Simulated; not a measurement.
# Charge state 0 of O_i (6-fold void) in SiO2 (P3_221)

How does the lattice of SiO2 (P3_221) respond to O_i (6-fold void) at charge 0, and which states lie at the filling edge? The model is a cell of 72 host atoms with 1 O put in.

Calculated with an electronic-structure code; plane-wave PAW DFT, PBEsol, HSE06 and PBE0; relaxation and single points of a defect supercell.

## Step 1: The starting structure

The cell holds 73 atoms: 24 Si and 49 O. Cell: a = 9.896 Å, b = 9.896 Å, c = 10.882 Å, α = 90.0°, β = 90.0°, γ = 120.0°. It derives from SiO2 (space group P3_221). Nearest the centre at fractional (0.463, 0.174, 0.405): O73 at 0.00 Å, O9 at 2.18 Å, Si3 at 2.19 Å, O17 at 2.19 Å, O40 at 2.19 Å, O23 at 2.19 Å, O7 at 2.37 Å, O43 at 2.63 Å.

Structure file:

```xyz
73
Lattice="9.8965 0.0000 0.0000 -4.9482 8.5706 0.0000 0.0000 0.0000 10.8825" Properties=species:S:1:pos:R:3 pbc="T T T"
Si   -1.1635    2.0152    1.8137
Si    1.3106    2.2701    0.0000
Si    2.3270    0.0000    3.6275
O    -1.0939    3.1405    2.9817
O     0.7926    3.6624    4.7954
O     0.3013    1.7677    1.1679
O     1.3802    1.1448    4.2733
O     2.7754    2.5176    0.6458
O     3.2668    0.6229    2.4595
Si   -1.1635    2.0152    7.2550
Si    1.3106    2.2701    5.4412
Si    2.3270    0.0000    9.0687
O    -1.0939    3.1405    8.4229
O     0.7926    3.6624   10.2367
O     0.3013    1.7677    6.6092
O     1.3802    1.1448    9.7145
O     2.7754    2.5176    6.0870
O     3.2668    0.6229    7.9008
Si   -3.6376    6.3005    1.8137
Si   -1.1635    6.5554    0.0000
Si   -0.1471    4.2853    3.6275
O    -3.5680    7.4258    2.9817
O    -1.6815    7.9477    4.7954
O    -2.1728    6.0530    1.1679
O    -1.0939    5.4301    4.2733
O     0.3013    6.8029    0.6458
O     0.7926    4.9082    2.4595
Si   -3.6376    6.3005    7.2550
Si   -1.1635    6.5554    5.4412
Si   -0.1471    4.2853    9.0687
O    -3.5680    7.4258    8.4229
O    -1.6815    7.9477   10.2367
O    -2.1728    6.0530    6.6092
O    -1.0939    5.4301    9.7145
O     0.3013    6.8029    6.0870
O     0.7926    4.9082    7.9008
Si    3.7848    2.0152    1.8137
Si    6.2589    2.2701    0.0000
Si    7.2752    0.0000    3.6275
O     3.8543    3.1405    2.9817
O     5.7409    3.6624    4.7954
O     5.2495    1.7677    1.1679
O     6.3284    1.1448    4.2733
O     7.7236    2.5176    0.6458
O     8.2150    0.6229    2.4595
Si    3.7848    2.0152    7.2550
Si    6.2589    2.2701    5.4412
Si    7.2752    0.0000    9.0687
O     3.8543    3.1405    8.4229
O     5.7409    3.6624   10.2367
O     5.2495    1.7677    6.6092
O     6.3284    1.1448    9.7145
O     7.7236    2.5176    6.0870
O     8.2150    0.6229    7.9008
Si    1.3106    6.3005    1.8137
Si    3.7848    6.5554    0.0000
Si    4.8011    4.2853    3.6275
O     1.3802    7.4258    2.9817
O     3.2668    7.9477    4.7954
O     2.7754    6.0530    1.1679
O     3.8543    5.4301    4.2733
O     5.2495    6.8029    0.6458
O     5.7409    4.9082    2.4595
Si    1.3106    6.3005    7.2550
Si    3.7848    6.5554    5.4412
Si    4.8011    4.2853    9.0687
O     1.3802    7.4258    8.4229
O     3.2668    7.9477   10.2367
O     2.7754    6.0530    6.6092
O     3.8543    5.4301    9.7145
O     5.2495    6.8029    6.0870
O     5.7409    4.9082    7.9008
O     3.7237    1.4855    4.4089
```

The host's dielectric constants go in as inputs: (2.49, 2.49, 2.52) for the electrons alone, (4.63, 4.63, 4.85) with the ions, from a response run on this crystal (DFPT, PBEsol) at that run's own cell.

The cell's shortest repeat is 9.9 Å.

Spin is on, and the cell's moment is fixed at 2 μB.

## Step 2: Relaxation, PBEsol

Each atom starts 0.05 Å or so off its site in a random direction. Forces are taken at one point at (¼, ¼, ¼). The moment is locked at 2 μB to get this spin state; other moments, where tried, are runs of their own.

q0_M2.relax/input.yaml reads:

```yaml
crystal:
  lattice:
    - [4.94823701, 0.0, 0.0]
    - [-2.4741185, 4.28529895, 0.0]
    - [0.0, 0.0, 5.44124108]
  atoms:
    - { symbol: Si, position: [0.0, 0.470263, 0.333333] }
    - { symbol: Si, position: [0.529737, 0.529737, 0.0] }
    - { symbol: Si, position: [0.470263, 0.0, 0.666667] }
    - { symbol: O, position: [0.145358, 0.732865, 0.547981] }
    - { symbol: O, position: [0.587508, 0.854642, 0.881314] }
    - { symbol: O, position: [0.267135, 0.412492, 0.214648] }
    - { symbol: O, position: [0.412492, 0.267135, 0.785352] }
    - { symbol: O, position: [0.854642, 0.587508, 0.118686] }
    - { symbol: O, position: [0.732865, 0.145358, 0.452019] }
  supercell: [2, 2, 2]
  defects:
    - { interstitial: { symbol: O, position: [0.462931, 0.173328, 0.405135] } }
basis:
  ecutwfc: 420
  xc_grid: 2
hamiltonian:
  xc: pbesol
  pseudopotentials: { kind: paw, paw: { folder: soft_1 }, xc_functional: pbe }
kpoints:
  mp_grid: { grid: [1, 1, 1], shift: [0.25, 0.25, 0.25] }
magnetization:
  spin_polarized: true
  initial_magnetization: 2
  spin_locking: { lock_magnetization: hard }
scf:
  occupations: { method: fixed }
  max_iter: 80
output:
  forces: true
  charged_corrections:
    epsilon: [2.49, 2.49, 2.52]
    static_epsilon: [4.63, 4.63, 4.85]
    defect_position: [0.463281, 0.173531, 0.405135]
relax:
  f_tol: 0.02
  max_steps: 60
  random_displacement: { amplitude: 0.05, seed: 2746 }
checkpoint:
  write: "../q0_M2.relax.run"
  compress: false
  write_wavefunctions: true
  write_every: 100000
```

Launch:

```
dft run input.yaml --threads 8 --pin off --max-ram 18841MiB --backend cpu --events-out ev --progress --plain --runs-dir out
```

Numbers of over 12 decimals in the logs are rounded to 6 here.

The program printed:

```text
[... repeated set-up lines and file paths are left out, and long positions are rounded to six places ...]
Engine: dft, aarch64-unknown-linux-gnu
Pseudopotentials: kind: paw
Pseudopotential: Si, paw, valence charge 4, recommended cutoff 420 eV (normal), soft_1/Si.paw
Pseudopotential: O, paw, valence charge 6, recommended cutoff 420 eV (normal), soft_1/O.paw
Functional definition: PBEsol
  exchange = pbesol_x
  correlation = pbesol_c
Crystal: 73 atoms, lattice volume = 923.038 Å³
Basis set: ecut = 420 eV, 18049 PW (Γ), exchange–correlation on 144×144×150 points (8 copies of the dense FFT grid, shifted against one another)
Bands: 269, of which v1, the nominal top of the filled ones, is band 195 counted from 1 (194 counted from 0)
Symmetry: 1 space group operations
k-points: 1
Non-local potential: Si, projectors of the file, l = 0: 2, l = 1: 2, l = 2: 1
Non-local potential: O, projectors of the file, l = 0: 2, l = 1: 2, l = 2: 1
PAW form: soft (Blöchl's): semilocal exchange-correlation on the pseudo side does not see the compensation charge
PAW frozen core: Si, regenerated for the run's functional, and the local potential with it (the file was generated under x = pbe(κ = 0.804, μ = 0.219515), c = pbe(β = 0.066725))
PAW frozen core: O, regenerated for the run's functional, and the local potential with it (the file was generated under x = pbe(κ = 0.804, μ = 0.219515), c = pbe(β = 0.066725))
PAW one-centre angular grid: Si, 110 points (default); XC on 64 Gauss nodes
PAW one-centre angular grid: O, 110 points (default); XC on 64 Gauss nodes
Initial density: superposition of atomic densities (chi_scale 0.1, normalization cell, long waves kept (reshape's long-wave potential 0.19 eV rms))
Starting moments: Σ|m| = 2 μB on 73 of 73 sites
Initial wavefunctions: pseudopotential atomic-orbital guess
Functional: x = pbesol(κ = 0.804, μ = 0.123457), c = pbesol(β = 0.046)
SCF iter   1: F=—  HF=-42505.078008 eV  |F-HF|=—  |Δ(HF+E_count)|=         —  Δρ=6.80e-2 (↑6.23e-2 ↓6.80e-2)  dr2=1.30e2  dr2_m=3.08e0  M=2.000 μB ∫|m|=2.093 μB  β_m=0.30  ethr=3.10e-3  ⟨swp⟩=5.0  Hψ=1750  notcnv=0  defer=138
preconditioner: auto → Resta (q_TF=auto, 2.363 Å⁻¹)  ε∞=2.9  [insulator: Δε(μ)=0.640 eV  Ē_g=17.724 eV  n_scr=212 (ndim 8)  ℏωp=24.1 eV  f_vac=0.006  ε∞_Penn≈2.9]
spin=Collinear: Resta preconditioning applied to the charge; magnetization (m = ρ↑ − ρ↓) channel mixes plain (no charge-response kernel on spin).
SCF iter   2: F=—  HF=-42476.021657 eV  |F-HF|=—  |Δ(HF+E_count)|=    2.91e1  Δρ=3.25e-2 (↑3.09e-2 ↓3.25e-2)  dr2=2.82e1  dr2_m=1.47e0  M=2.000 μB ∫|m|=2.074 μB  β_m=0.42  ethr=3.10e-3  ⟨swp⟩=3.0  Hψ=955  notcnv=0  defer=143
SCF iter   3: F=—  HF=-42470.134954 eV  |F-HF|=—  |Δ(HF+E_count)|=    5.89e0  Δρ=1.41e-2 (↑1.34e-2 ↓1.41e-2)  dr2=2.81e0  dr2_m=3.16e-1  M=2.000 μB ∫|m|=2.072 μB  β_m=0.63  ethr=3.10e-3  ⟨swp⟩=2.0  Hψ=853  notcnv=0  defer=144
SCF iter   4: F=—  HF=-42470.244653 eV  |F-HF|=—  |Δ(HF+E_count)|=   1.10e-1  Δρ=5.22e-3 (↑4.31e-3 ↓5.22e-3)  dr2=6.65e-1  dr2_m=1.58e-2  M=2.000 μB ∫|m|=2.084 μB  β_m=0.54  ethr=7.21e-4  ⟨swp⟩=2.5  Hψ=781  notcnv=0  defer=143
SCF iter   5: F=—  HF=-42470.163611 eV  |F-HF|=—  |Δ(HF+E_count)|=   8.10e-2  Δρ=9.80e-4 (↑8.44e-4 ↓9.80e-4)  dr2=2.80e-2  dr2_m=1.08e-3  M=2.000 μB ∫|m|=2.088 μB  β_m=0.72  ethr=1.71e-4  ⟨swp⟩=3.0  Hψ=856  notcnv=0  defer=144
SCF iter   6: F=—  HF=-42470.196971 eV  |F-HF|=—  |Δ(HF+E_count)|=   3.34e-2  Δρ=4.80e-4 (↑4.10e-4 ↓4.80e-4)  dr2=5.06e-3  dr2_m=1.33e-4  M=2.000 μB ∫|m|=2.089 μB  β_m=0.79  ethr=7.18e-6  ⟨swp⟩=2.5  Hψ=706  notcnv=0  defer=144
SCF iter   7: F=—  HF=-42470.201693 eV  |F-HF|=—  |Δ(HF+E_count)|=   4.72e-3  Δρ=2.80e-4 (↑2.15e-4 ↓2.80e-4)  dr2=1.60e-3  dr2_m=4.65e-5  M=2.000 μB ∫|m|=2.089 μB  β_m=0.67  ethr=1.30e-6  ⟨swp⟩=2.5  Hψ=862  notcnv=0  defer=144
SCF iter   8: F=—  HF=-42470.201794 eV  |F-HF|=—  |Δ(HF+E_count)|=   1.01e-4  Δρ=6.63e-5 (↑4.46e-5 ↓6.63e-5)  dr2=8.44e-5  dr2_m=1.07e-5  M=2.000 μB ∫|m|=2.089 μB  β_m=0.83  ethr=4.11e-7  ⟨swp⟩=2.0  Hψ=861  notcnv=0  defer=144
SCF iter   9: F=—  HF=-42470.201937 eV  |F-HF|=—  |Δ(HF+E_count)|=   1.42e-4  Δρ=3.14e-5 (↑3.14e-5 ↓3.00e-5)  dr2=2.35e-5  dr2_m=1.41e-7  M=2.000 μB ∫|m|=2.089 μB  β_m=0.70  ethr=2.16e-8  ⟨swp⟩=2.5  Hψ=793  notcnv=0  defer=144
SCF iter  10: F=-42470.201938 eV  HF=-42470.201937 eV  |F-HF|=1.10e-6  |Δ(HF+E_count)|=   1.31e-7  Δρ=7.58e-6 (↑5.03e-6 ↓7.58e-6)  dr2=9.46e-7  dr2_m=7.05e-8  M=2.000 μB ∫|m|=2.089 μB  ethr=2.56e-9  ⟨swp⟩=4.0  Hψ=1612  notcnv=0
SCF 1 converged in 10 iterations: F = -42470.201938 eV  dr2 = 9.46e-7
  greatest PAW one-centre occupation: 0.898 electrons in one spin orbital (limit 2), on the O atom at site 72 (counted from 0), in its partial waves of l = 0
relax step   1: F+E_penalty+E_count = -42470.20193766 eV  Δ(F+E_penalty+E_count) = +0.000e0 eV  max|allowed force component| = 4.083e0 eV/Å  Δτ_max = 0.0000 Å  (10 SCF iters, dr2 threshold 1.00e-5 eV, accepted)
[... the SCF cycles and remarks between the steps are left out from here to the last step ...]
relax step   2: F+E_penalty+E_count = -42472.36286901 eV  Δ(F+E_penalty+E_count) = -2.161e0 eV  max|allowed force component| = 2.683e0 eV/Å  Δτ_max = 0.1639 Å  (7 SCF iters, dr2 threshold 1.00e-4 eV, accepted)
relax step   3: F+E_penalty+E_count = -42473.81862180 eV  Δ(F+E_penalty+E_count) = -1.456e0 eV  max|allowed force component| = 6.117e-1 eV/Å  Δτ_max = 0.2000 Å  (7 SCF iters, dr2 threshold 1.00e-4 eV, accepted)
relax step   4: F+E_penalty+E_count = -42473.90415443 eV  Δ(F+E_penalty+E_count) = -8.553e-2 eV  max|allowed force component| = 5.868e-1 eV/Å  Δτ_max = 0.1403 Å  (7 SCF iters, dr2 threshold 2.34e-5 eV, accepted)
relax step   5: F+E_penalty+E_count = -42473.92783273 eV  Δ(F+E_penalty+E_count) = -2.368e-2 eV  max|allowed force component| = 2.259e-1 eV/Å  Δτ_max = 0.0420 Å  (6 SCF iters, dr2 threshold 2.15e-5 eV, accepted)
relax step   6: F+E_penalty+E_count = -42473.92166105 eV  Δ(F+E_penalty+E_count) = +6.172e-3 eV  max|allowed force component| = 6.177e-1 eV/Å  Δτ_max = 0.1253 Å  (8 SCF iters, dr2 threshold 7.56e-6 eV, rejected (line search))
relax step   7: F+E_penalty+E_count = -42473.94961704 eV  Δ(F+E_penalty+E_count) = -2.178e-2 eV  max|allowed force component| = 1.209e-1 eV/Å  Δτ_max = 0.0618 Å  (9 SCF iters, accepted)
relax step   8: F+E_penalty+E_count = -42473.95297750 eV  Δ(F+E_penalty+E_count) = -3.360e-3 eV  max|allowed force component| = 3.845e-2 eV/Å  Δτ_max = 0.0267 Å  (7 SCF iters, dr2 threshold 2.16e-6 eV, accepted)
relax step   9: F+E_penalty+E_count = -42473.95355671 eV  Δ(F+E_penalty+E_count) = -5.792e-4 eV  max|allowed force component| = 4.371e-2 eV/Å  Δτ_max = 0.0309 Å  (9 SCF iters, accepted)
relax step  10: F+E_penalty+E_count = -42473.95381469 eV  Δ(F+E_penalty+E_count) = -2.580e-4 eV  max|allowed force component| = 4.638e-2 eV/Å  Δτ_max = 0.0197 Å  (8 SCF iters, accepted)
relax step  11: F+E_penalty+E_count = -42473.95394995 eV  Δ(F+E_penalty+E_count) = -1.353e-4 eV  max|allowed force component| = 3.844e-2 eV/Å  Δτ_max = 0.0094 Å  (6 SCF iters, dr2 threshold 2.15e-6 eV, accepted)
relax step  12: F+E_penalty+E_count = -42473.95420104 eV  Δ(F+E_penalty+E_count) = -2.511e-4 eV  max|allowed force component| = 1.641e-2 eV/Å  Δτ_max = 0.0061 Å  (6 SCF iters, dr2 threshold 1.02e-6 eV, accepted)
iter 1 solved again at ethr=3.29e-11 eV; its pass at ethr=3.10e-3 eV (dr2=1.28e-7 eV) is discarded
SCF iter   1: F=—  HF=-42473.954201 eV  |F-HF|=—  |Δ(HF+E_count)|=         —  Δρ=3.32e-6 (↑1.62e-6 ↓3.32e-6)  dr2=1.29e-7  dr2_m=2.60e-8  M=2.000 μB ∫|m|=2.111 μB  β_m=0.30  ethr=3.29e-11  ⟨swp⟩=1.0  Hψ=1224  notcnv=0  defer=138
iter 2 did not close the SCF: its close was put off for a magnetic moment that had not settled (scf_convergence_deferred on its scf_iter line)
SCF iter   2: F=-42473.954201 eV  HF=-42473.954201 eV  |F-HF|=1.61e-8  |Δ(HF+E_count)|=   1.11e-9  Δρ=1.87e-6 (↑1.11e-6 ↓1.87e-6)  dr2=3.49e-8  dr2_m=1.21e-8  M=2.000 μB ∫|m|=2.111 μB  β_m=0.44  ethr=2.56e-11  ⟨swp⟩=2.0  Hψ=1621  notcnv=0
SCF iter   3: F=-42473.954201 eV  HF=-42473.954201 eV  |F-HF|=6.34e-9  |Δ(HF+E_count)|=   1.64e-8  Δρ=1.05e-6 (↑5.74e-7 ↓1.05e-6)  dr2=1.19e-8  dr2_m=3.68e-9  M=2.000 μB ∫|m|=2.111 μB  ethr=8.96e-12  ⟨swp⟩=1.5  Hψ=1289  notcnv=0
SCF 13 converged in 3 iterations: F = -42473.954201 eV  dr2 = 1.19e-8
relax step  13: F+E_penalty+E_count = -42473.95420110 eV  Δ(F+E_penalty+E_count) = -6.304e-8 eV  max|allowed force component| = 1.634e-2 eV/Å  Δτ_max = 0.0000 Å  (3 SCF iters, accepted)
NSCF: frozen V_eff on 1 k-points
the band table was solved once a step of the walk had ended and its energy, with any forces and stress, was formed, with the checks that follow a solve (2938 applications of the Hamiltonian). They found nothing against the state; [...]
SCF converged after 3 iterations
Magnetization: 2.0000 μB (196.0000 up, 194.0000 down)
Absolute magnetization: 2.1118 μB (∫|ρ↑−ρ↓|, with the PAW one-centre terms)
Spin contamination: 0.0058 ħ² per cell (⟨S²⟩ above its minimum at these occupations)
Per-site moments (μB) at R_I (Å): [(1.0470316401683473e-6, 0.668379), (2.578951476482223e-6, 0.667024), (-0.00527193, 0.676979), [... 70 left out ...]
Free energy (F): -42473.954201 eV
Harris-Foulkes:  -42473.954201 eV  (|F-HF|=6.34e-9)
Internal energy: -42473.954201 eV  (E = F + TS)
E sigma→0 (E₀):  -42473.954201 eV
Fermi energy:    2.597874 (↑ 2.493553, ↓ 2.597874) eV
--- Per-component energies (eV) ---
  E_band       = -1723.002707
  E_kinetic    = 9455.795920
  E_local      = -23771.152701  (includes V_loc(G=0)·N_el)
  E_nonlocal   = 3113.510223
  E_hartree    = 8663.718474
  E_xc         = -4828.492555
  E_vxc        = -5621.513997  (∫ρ·V_xc dr)
  E_paw        = -19690.264024  (= ΣΔE_a)
  E_vpaw       = -2227.119829  (= ΣTr[D̂ρ^β])
  E_aug_tail   = 0.040719  (compensation charges beyond the density's cutoff)
  E_ewald      = -15419.596822
  E_core_change = 2.486565  (= ΣΔE_core)
  E_smearing   = -0.000000  (= −TS)
  E_closure    = 0.000000  (closes the sum)
  Σ components = -42473.954201   (vs F -42473.954201, Δ=0.00e0)
--- Forces (eV/Å), atoms counted from 1 ---
  atom   1  Si    -0.00035868     0.00158949     0.00581448
  atom   2  Si    -0.00076316     0.00166108    -0.00191651
  atom   3  Si    -0.00234110    -0.00825711     0.00425082
  [... 3 atoms left out ...]
  atom   7  O     -0.01373057     0.00625649     0.00453465
  [... 1 atom left out ...]
  atom   9  O      0.00815025     0.00640617    -0.01483010
  [... 7 atoms left out ...]
  atom  17  O     -0.00047057    -0.00332970     0.00082423
  [... 5 atoms left out ...]
  atom  23  O      0.00077582     0.00008607    -0.00103946
  [... 13 atoms left out ...]
  atom  37  Si    -0.00373712    -0.00363812    -0.00367651
  [... 2 atoms left out ...]
  atom  40  O     -0.00446639    -0.00312936    -0.00159597
  [... 2 atoms left out ...]
  atom  43  O      0.00400553    -0.01012909    -0.00620612
  [... 7 atoms left out ...]
  atom  51  O      0.00275991    -0.00210621    -0.00516844
  [... 21 atoms left out ...]
  atom  73  O      0.01204709     0.00442932     0.00834879
  max |Σ_I F_I| component: 8.80e-6 eV/Å
--- Band table (eV) ---
  k-point 0 ↑: bands = ["-16.9624", "-16.6890", "-16.6216", "-16.5892", [... 261 left out ...] "14.1278", "14.1826", "14.2178", "14.2433"]
  k-point 0 ↓: bands = ["-16.7785", "-16.6194", "-16.6025", "-16.5548", [... 261 left out ...] "14.1347", "14.1945", "14.2267", "14.2543"]
--- Relaxed structure (13 steps of the walk, 12 accepted, 0 SCFs on fresh bases) ---
  F+E_penalty+E_count = -42473.95420110 eV   max|allowed force component| = 1.634e-2 eV/Å
  atoms:
    - { symbol: Si, position: [0.004054, 0.230456, 0.165297] }
    - { symbol: Si, position: [0.267003, 0.264453, -0.005097] }
    - { symbol: Si, position: [0.249225, 0.018911, 0.339413] }
    [... 3 atoms left out ...]
    - { symbol: O, position: [0.190686, 0.134411, 0.396730] }
    [... 1 atom left out ...]
    - { symbol: O, position: [0.359848, 0.075890, 0.212279] }
    [... 7 atoms left out ...]
    - { symbol: O, position: [0.424864, 0.293808, 0.561677] }
    [... 5 atoms left out ...]
    - { symbol: O, position: [0.270339, 0.910193, 0.445416] }
    [... 13 atoms left out ...]
    - { symbol: Si, position: [0.503579, 0.238894, 0.158210] }
    [... 2 atoms left out ...]
    - { symbol: O, position: [0.576711, 0.375605, 0.261907] }
    [... 2 atoms left out ...]
    - { symbol: O, position: [0.719282, 0.134458, 0.394182] }
    [... 7 atoms left out ...]
    - { symbol: O, position: [0.636374, 0.208917, 0.608801] }
    [... 21 atoms left out ...]
    - { symbol: O, position: [0.450028, 0.144211, 0.402801] }
```

Elapsed: 2.5 min, on 8 threads of Arm Neoverse V2, shared host; peak memory 2.7 GiB.

Relaxation path:

```csv
step,energy less that of the first step (eV),largest force component (eV/Å)
1,0.0000,4.0827
2,-2.1609,2.6830
3,-3.6167,0.6117
4,-3.7022,0.5868
5,-3.7259,0.2259
6,-3.7197,0.6177
7,-3.7477,0.1209
8,-3.7510,0.0385
9,-3.7516,0.0437
10,-3.7519,0.0464
11,-3.7520,0.0384
12,-3.7523,0.0164
13,-3.7523,0.0163
```

Relaxation step 6 was tried and not accepted.

The atoms that moved most (Å, from the sites as typed, ahead of the random displacement, the mean shift of all atoms taken out):

```csv
atom,dx,dy,dz,length
O73,0.010,-0.249,-0.026,0.251
O23,-0.154,-0.147,0.051,0.218
Si3,0.039,0.162,0.066,0.179
O9,-0.088,0.028,-0.150,0.176
O7,-0.165,0.007,0.044,0.171
O40,-0.012,0.079,-0.132,0.154
O22,0.036,0.139,0.004,0.144
O8,0.047,0.016,-0.128,0.137
```

The largest force component ends at 0.0163 eV/Å, within the tolerance of 0.02 eV/Å. The energy fell by 3.75 eV, counted from the randomly displaced start.

Neighbours of O73 at the end:

```csv
atom,distance (Å)
Si3,1.870
O23,2.150
O9,2.225
O17,2.369
O40,2.509
O7,2.520
O43,2.716
O51,2.767
Si37,2.783
```

[end of part 1 of 3]

[Logs are printed without paths, hosts, clocks, repeated set-up lines and the standing remarks that a program may print on its own settings, such as how far it seeks lower states.]

[Hosts, paths, dates, database ids (printed as entryN), source tags and the programs' standing remarks are cut or masked in the printed files.]

[A defect's name tells the site on which it was built; relaxed atoms can leave that site.]

[For some hosts the program warned that the k-mesh of the response run may be too coarse for force constants and the static dielectric constant; such warnings are not shown here.]
